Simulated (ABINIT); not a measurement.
# Beyond one shot: In2S3 (R-3c), part 3 of 3

Aim: iterate the self-energy on In2S3 (R-3c) and follow the gap from cycle to cycle.

ABINIT 10.8.3; PBEsol and many-body steps on it, plane waves. Known limits of the many-body steps: not at the basis limit; mesh may overstate the screening; no spin-orbit coupling; coarse k mesh.

So far. Step 8 (evGW0, cycle 4): Against the cycle before, the gap moves by −0.003 eV. Step 11 (evGW, cycle 1): Against G0W0 in ABINIT (2×2×2 mesh, 262 bands, screening to 106.1 eV, Godby-Needs plasmon pole), the gap moves by +0.223 eV.

### 13. Screening, 2×2×2 mesh, 262 bands, screening to 106.1 eV

This step: RPA screening on PBEsol from quasiparticle energies, plane waves, norm-conserving pseudopotentials.

run.abi reads:

```
acell 3*1.0 Angstrom
rprim 
  3.280500000020 1.893997558088 5.856666666700
  -3.280500000020 1.893997558088 5.856666666700
  0.000000000000 -3.787995116177 5.856666666700
ntypat 2
znucl 49 16
natom 10
typat 1 1 1 1 2 2 2 2 2 2
xred 
  0.355000000000 0.355000000000 0.355000000000
  0.145000000000 0.145000000000 0.145000000000
  0.645000000000 0.645000000000 0.645000000000
  0.855000000000 0.855000000000 0.855000000000
  0.560000000000 0.940000000000 0.250000000000
  0.250000000000 0.560000000000 0.940000000000
  0.940000000000 0.250000000000 0.560000000000
  0.440000000000 0.060000000000 0.750000000000
  0.750000000000 0.440000000000 0.060000000000
  0.060000000000 0.750000000000 0.440000000000
pp_dirpath "pseudos"
pseudos "In.upf, S.upf"
ecut 33
ngkpt 2 2 2
nshiftk 1
shiftk 0 0 0
kptopt 1
chksymbreak 0
istwfk *1
occopt 1
irdwfk 1
optdriver 3
nband 262
ecuteps 3.9
inclvkb 2
awtr 1
symchi 1
irdqps 1
gwcalctyp 10
nqptdm 3
qptdm 
  0.5000000000 0.0000000000 0.0000000000
  0.5000000000 0.5000000000 0.0000000000
  0.5000000000 0.5000000000 0.5000000000
indata_prefix "in"
outdata_prefix "out"
tmpdata_prefix "tmp"
```

mrgscr.stdin reads:

```
2
merged
q0_SCR
out_SCR
1
```

Command:

```console
OMP_NUM_THREADS=1 mpirun -n 8 abinit run.abi > log; mrgscr < mrgscr.stdin
```

Numbers of over 12 decimals in the logs are rounded to 6 here.

What it wrote:

```text
.Version 10.8.3 of ABINIT. v10.8.2 released Aug 2026.

 Symmetries : space group R-3 c (#167); Bravais hR (rhombohedral)
[... echo of the input left out ...]
== DATASET  1 ==================================================================
-   mpi_nproc: 8, omp_nthreads: 1 (-1 if OMP is not activated)

--- !DatasetInfo
iteration_state: {dtset: 1, }
dimensions: {natom: 10, nkpt: 4, mband: 262, nsppol: 1, nspinor: 1, nspden: 1, mpw: 13350, }
cutoff_energies: {ecut:  33.0, pawecutdg:  -1.0, }
[...]
q-point number  1        q = ( 0.500000, 0.000000, 0.000000) [r.l.u.]
--------------------------------------------------------------------------------
[... chi0 elements left out ...]
  Average fulfillment of the sum rule on Im[epsilon] for q-point    2 :     54.08  [%]

--------------------------------------------------------------------------------
  q-point number  2        q = ( 0.500000, 0.500000, 0.000000) [r.l.u.]
--------------------------------------------------------------------------------
[... chi0 elements left out ...]
  Average fulfillment of the sum rule on Im[epsilon] for q-point    3 :     53.45  [%]

 [... 1 further q-points ...]
```

The job ended after 33 s (8 MPI ranks of AMD EPYC 9R45, shared host; peak memory 6 GiB; 4.4 min of CPU time).

Numbers from this step:

* plasma frequency: 27.53 eV
* plane waves in the screening matrix: 549

This screening reads the quasiparticle levels of the cycle before.

### 14. evGW, cycle 2

This step: evGW on PBEsol, plane waves, norm-conserving pseudopotentials.

run.abi: that of step 13 with these lines changed.

```diff
@@ -31,12 +31,10 @@
 irdwfk 1
-optdriver 3
+optdriver 4
 nband 262
-ecuteps 3.9
-inclvkb 2
-awtr 1
-symchi 1
-irdqps 1
 gwcalctyp 10
-nqptdm 3
-qptdm 
+ecutsigx 33
+symsigma 1
+nkptgw 4
+kptgw 
+  0.0000000000 0.0000000000 0.0000000000
   0.5000000000 0.0000000000 0.0000000000
@@ -44,2 +42,11 @@
   0.5000000000 0.5000000000 0.5000000000
+bdgw 
+  43 70
+  43 70
+  43 70
+  43 70
+ecuteps 3.9
+irdscr 1
+ppmodel 1
+irdqps 1
 indata_prefix "in"
```

Command:

```console
OMP_NUM_THREADS=1 mpirun -n 8 abinit run.abi > log
```

What it wrote:

```text
.Version 10.8.3 of ABINIT. v10.8.2 released Aug 2026.

 Symmetries : space group R-3 c (#167); Bravais hR (rhombohedral)
[... echo of the input left out ...]
== DATASET  1 ==================================================================
-   mpi_nproc: 8, omp_nthreads: 1 (-1 if OMP is not activated)

--- !DatasetInfo
iteration_state: {dtset: 1, }
dimensions: {natom: 10, nkpt: 4, mband: 262, nsppol: 1, nspinor: 1, nspden: 1, mpw: 13350, }
cutoff_energies: {ecut:  33.0, pawecutdg:  -1.0, }
[...]
.  kptgw no:  2; Maximum DeltaE = (   0.000   0.000) for band index:  1
.  kptgw no:  3; Maximum DeltaE = (  -0.005  -0.000) for band index:  1
.  kptgw no:  4; Maximum DeltaE = (  -0.004   0.001) for band index:  1

== END DATASET(S) ==============================================================
================================================================================

 -outvars: echo values of variables after computation  --------
           etotal      0.0000000000E+00
            nband         262
             nkpt           4
          spgroup         167
 [... the other variables as echoed above ...]

 Calculation completed.
```

Wall time 3.2 min (8 MPI ranks); peak memory 9.6 GiB; 26 min of CPU time.

This step gave:

```
quasiparticle gap on the mesh                         : 1.821 eV
gap of the density functional on the mesh             : 0.6218 eV
k of the valence top                                  : 0.5, 0, 0
k of the conduction bottom                            : 0, 0, 0
least direct quasiparticle gap on the computed points : 1.906 eV
```

Against the cycle before, the gap moves by +0.005 eV.

### 15. The runs together

Times are wall times on 8 MPI ranks of AMD EPYC 9R45, shared host, good to a factor of about two. A run's time includes the screening step that it read.

```csv
run,mesh,bands,screening cutoff (eV),DFT gap (eV),gap on the mesh (eV),direct (eV),ε∞ used,time
G0W0,2×2×2,262,106.1,0.622,1.593,1.676,41.43,1.9 min
"evGW0, cycle 1",2×2×2,262,106.1,0.622,1.835,1.921,41.43,4.8 min
"evGW0, cycle 2",2×2×2,262,106.1,0.622,1.679,1.763,41.43,4.8 min
"evGW0, cycle 3",2×2×2,262,106.1,0.622,1.699,1.783,41.43,4.9 min
"evGW0, cycle 4",2×2×2,262,106.1,0.622,1.696,1.780,41.43,5 min
"evGW, cycle 1",2×2×2,262,106.1,0.622,1.816,1.901,22.59,5.3 min
"evGW, cycle 2",2×2×2,262,106.1,0.622,1.821,1.906,21.42,5 min
```

### 16. Summary of results

* G0W0: 1.593 eV
* evGW0, cycle 1: 1.835 eV
* evGW0, cycle 2: 1.679 eV
* evGW0, cycle 3: 1.699 eV
* evGW0, cycle 4: 1.696 eV
* evGW, cycle 1: 1.816 eV
* evGW, cycle 2: 1.821 eV
* known limits: not at the basis limit; mesh may overstate the screening; no spin-orbit coupling; coarse k mesh

What this shows: Only the bands that the input lists are updated; the others, empty or deep, keep the functional's energies or take a rigid shift. The evGW loop starts from the last levels of evGW0, so its cycles and time come on top of those. evGW0 ends at 1.70 eV, +0.10 eV from G0W0, after 4 cycles that took 13 min beside the first screening; the last moved the gap by 0.003 eV. evGW ends at 1.82 eV, +0.23 eV from G0W0, after 2 cycles that took 10 min beside the first screening; the last moved the gap by 0.005 eV. The first cycle of evGW0 takes the full correction, without the factor Z, so it overshoots the one-shot value. Bands and cutoff are finite, so the gap is not at the basis limit. The miss can reach some tenths of an eV and take either sign; the mesh is an error of its own. A denser mesh or path gives a starting gap of 0.46 eV: the GW mesh misses a band edge, so its gaps are not the fundamental one. The 2×2×2 mesh is coarse for this cell, which bears on the long-range parts of exchange and screening. For the PBEsol start: The RPA ε∞ on this mesh reaches over 25; with a narrow direct gap a coarse mesh can overstate it, and the correction is then too small. In the updated screening the q = 0 part is built from Kohn-Sham bands under a rigid shift, the other q from the quasiparticle levels. The many-body steps are scalar-relativistic: spin-orbit coupling is not in them.

[Paths, hosts, dates, memory and timing lines, banners, echoed tables and standing remarks are left out of the program output.]

[Logs are printed without paths, hosts, clocks, repeated set-up lines and the standing remarks that a program may print on its own settings, such as how far it seeks lower states.]

[Runs of the session that timed out or met a known fault of the program may be left out.]

[Hosts, paths, dates, database ids (printed as entryN), source tags and the programs' standing remarks are cut or masked in the printed files.]

[G0W0 gaps are taken among the corrected bands and points alone; a level outside them can change the order at an edge.]

[Where the unnamed code stands beside ABINIT at settings called matched, ABINIT's density can come from a denser mesh and the files from another edition; pairs whose starting gaps differed by over 0.03 eV were left out, so agreement reads better than it is.]
